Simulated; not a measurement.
**From J_ij to an ordering temperature, by hand: KFeS2**

Task: from a short table of exchange couplings for KFeS2, derive the molecular field and what follows from it.

Calculated with an electronic-structure code; r²SCAN with U = 2.25 eV on Fe d; plane-wave spin-polarised DFT, collinear, default PAW files, exchange couplings from one run's states.

In doubt: couplings from runs with rigid moments are approximate, which bears on exchange couplings and what follows from them.

### 1. Starting point

Symmetry: C2/c, No. 15, monoclinic system. The conventional cell has a = 7.084 Å, b = 11.303 Å, c = 5.394 Å, α = 90.00°, β = 113.20°, γ = 90.00°. Nearest to K lie 8 S at 3.31 to 3.47 Å. Nearest to Fe lie 4 S at 2.23 to 2.24 Å. Nearest to S lie 2 Fe at 2.23 to 2.24 Å and 4 K at 3.31 to 3.47 Å. Farther neighbours and most contacts between anions are not listed.

Structure file:

```cif
data_structure
_symmetry_space_group_name_H-M 'P 1'
_symmetry_Int_Tables_number 1
_cell_length_a 6.6697
_cell_length_b 6.6697
_cell_length_c 5.3940
_cell_angle_alpha 102.076
_cell_angle_beta 102.076
_cell_angle_gamma 115.846
_cell_volume 198.49
loop_
_atom_site_label
_atom_site_type_symbol
_atom_site_fract_x
_atom_site_fract_y
_atom_site_fract_z
_atom_site_occupancy
K1 K 0.64280 0.35720 0.25000 1
K2 K 0.35720 0.64280 0.75000 1
Fe3 Fe 0.00332 0.99668 0.25000 1
Fe4 Fe 0.99668 0.00332 0.75000 1
S5 S 0.08620 0.30580 0.10680 1
S6 S 0.69420 0.91380 0.39320 1
S7 S 0.91380 0.69420 0.89320 1
S8 S 0.30580 0.08620 0.60680 1
```

### 2. What the run gave

input.yaml

```yaml
crystal:
  lattice:
    - [3.542, -5.6515, 0.0]
    - [3.542, 5.6515, 0.0]
    - [-2.1249226603, 0.0, 4.9578160199]
  atoms:
    - { symbol: K, position: [0.6428, 0.3572, 0.25] }
    - { symbol: K, position: [0.3572, 0.6428, 0.75] }
    - { symbol: Fe, position: [0.00332, 0.99668, 0.25], spin: 3.5 }
    - { symbol: Fe, position: [0.99668, 0.00332, 0.75], spin: -3.5 }
    - { symbol: S, position: [0.0862, 0.3058, 0.1068] }
    - { symbol: S, position: [0.6942, 0.9138, 0.3932] }
    - { symbol: S, position: [0.9138, 0.6942, 0.8932] }
    - { symbol: S, position: [0.3058, 0.0862, 0.6068] }
magnetization:
  spin_polarized: true
kpoints:
  mp_grid: { grid: [6, 6, 6] }
  band_path:
    path:
      - [0.0, 0.0, 0.0]
      - [-0.5, 0.5, 0.0]
      - [-0.5, 0.5, 0.5]
      - [0.0, 0.0, 0.5]
      - [0.0, 0.0, 0.0]
      - [-0.5, 0.0, 0.5]
      - [0.0, 0.0, 0.0]
    npoints: 11
hamiltonian:
  xc: r2scan
  hubbard:
    sites:
      - { species: Fe, l: d, u_eff: 2.25, starting_ns: occupation_matrices }
    projectors: ortho-atomic
scf:
  occupations: { method: fermi_dirac, width: 0.1 }
  lower_state_search: "off"
output:
  write_bands: true
  eigenstates:
    nscf_kmesh: { grid: [6, 6, 8] }
    top_band: c55
    exchange_couplings: { magnetic: [{ species: Fe }], moments: rigid }
checkpoint:
  read: ground.run
```

Started as:

```console
> dft run input.yaml --threads 4 --pin off --max-ram 8192MiB --backend cpu --events-out ev --progress --plain --runs-dir out
```

Numbers of over 12 decimals in the logs are rounded to 6 here.

Log:

```text
[...]
k-point 0 ↑: bands = [... 33 lower, 3.3219, 3.8040, 3.8968, 4.2237, 6.6589, 6.6808, 6.7789, 6.9264, ... 8 higher]
  k-point 1 ↑: bands = [... 33 lower, 3.2625, 3.8709, 4.0903, 4.2294, 6.5720, 6.6882, 6.8042, 6.8937, ... 8 higher]
  k-point 2 ↑: bands = [... 33 lower, 3.1938, 3.8506, 4.1887, 4.5862, 6.5746, 6.6779, 6.7394, 6.9653, ... 8 higher]
  k-point 67 ↓: bands = [... 33 lower, 3.2186, 3.8473, 4.2496, 4.5174, 6.5057, 6.6467, 6.8113, 6.9401, ... 8 higher]
Occupation matrices written to <dir>
[key lines of the parts left out:]
SCF converged after 23 iterations
Magnetization: 0.0000 μB (37.0000 up, 37.0000 down)
Free energy (F): -15685.859246 eV
Fermi energy:    5.461313 eV
```

Elapsed: 6 min, on 4 threads of Arm Neoverse V2, shared host; peak memory 3.2 GiB; 24 min of CPU time.

This run about the antiferromagnetic state, at rigid moments, gave the couplings below. The convention is E = −Σ J_ij e_i·e_j over ordered pairs of unit vectors, so every pair counts twice and J > 0 favours parallel moments. The Fe atoms that carry the moments see the same couplings, so one of them stands for all; s is +1 for neighbours whose moment is parallel in this state and −1 for opposed ones.

| distance (Å) | neighbours z | s | J (meV) |
| --- | --- | --- | --- |
| 2.70 | 2 | -1 | -126 |
| 5.39 | 2 | +1 | 0.484 |

Shells beyond 5.39 Å are left out: from this cut on the running sum stays, over the next shells, within 2.5 % of the sum out to 11.9 Å, so closeness to the program's value is partly built in; the exercise shows the formula.

### 3. Mean-field temperature

In mean field each spin sees h = 2 J₀ m along its own direction, with J₀ = Σ z s J (the 2 comes from counting each pair twice). For classical unit spins m = coth x − 1/x with x = h/k_BT, which is x/3 for small x, so order sets in at k_BT = 2 J₀/3.

| distance (Å) | z × s × J | term (meV) | running J₀ (meV) | 2 J₀/3k_B (K) |
| --- | --- | --- | --- | --- |
| 2.70 | 2 × (-1) × (-126) | 252 | 252 | 1950 |
| 5.39 | 2 × (+1) × (0.484) | 0.968 | 253 | 1957 |

With k_B = 0.08617 meV/K: T = 2 × 253.0 / (3 × 0.08617) = 1957 K. The program, summing all shells, gives 1995 K.

### 4. A check against total energies

The energy of a collinear order is −Σ z s J a spin, with the signs s of that order. Summed by program over every pair out to 11.9 Å, against the free energies of self-consistent runs at a smearing of 0.1 eV (meV a magnetic atom, above «antiferro +−»; q in fractions of the reciprocal vectors of the smallest cell):

| typed order | from the couplings | self-consistent | largest moment (μB) |
| --- | --- | --- | --- |
| antiferro q=(0,0,1/2) +−+− | 261 | 295 | 3.56 |

### 5. Results

```yaml
j0_from_the_table: 253 meV
mean_field_temperature_by_hand: 1957 K
mean_field_temperature_of_the_program: 1995 K
```

In words: The table gives J₀ = 253 meV and a mean-field temperature of 1957 K, 1.9 % from the program's value. Summed by distance, the neighbours at 2.70 Å support the order most, with 252 meV. The couplings miss the energies of the other orders by up to 12 %; leaving out the last 1 Å of pairs moves the sums by up to 0.0129 meV. Fluctuations lower the estimate: 252 K by Tyablikov, against 1995 K in mean field.

What this leaves open: Couplings at another state differ pair by pair by 28 % of their summed size (both at rigid moments), so a Heisenberg model is only rough here. In sibling runs with other settings (Hund's J; 1 of 1 at rigid moments) this order has 2002 K in mean field. This exercise is set only for crystals whose listed pairs give the program's mean-field value within 4 %, so that agreement is no test of the method. Temperatures are for classical spins of fixed length. Couplings at rigid moments can miss size and sign. The cell is a database entry; whether it is the phase that this substance takes at low temperature was not checked, so the results belong to this structure alone. Left out of this account: 2 Monte Carlo runs that failed a check (kept pairs that miss the full mean field or do not join the spins in all directions, a cold end out of equilibrium, or a doubtful anisotropy). The program's own search for lower states was off in the run that this rests on.

[Logs and program files are shortened in this print: banners, set-up blocks, solver, clock and traceback lines can be left out without a mark of their own.]

[Logs are printed without paths, hosts, clocks, repeated set-up lines and the standing remarks that a program may print on its own settings, such as how far it seeks lower states.]

[Hosts, paths, dates, database ids (printed as entryN), source tags and the programs' standing remarks are cut or masked in the printed files.]

[Where a cell is said to come from a database of computed structures, the database is the Materials Project.]
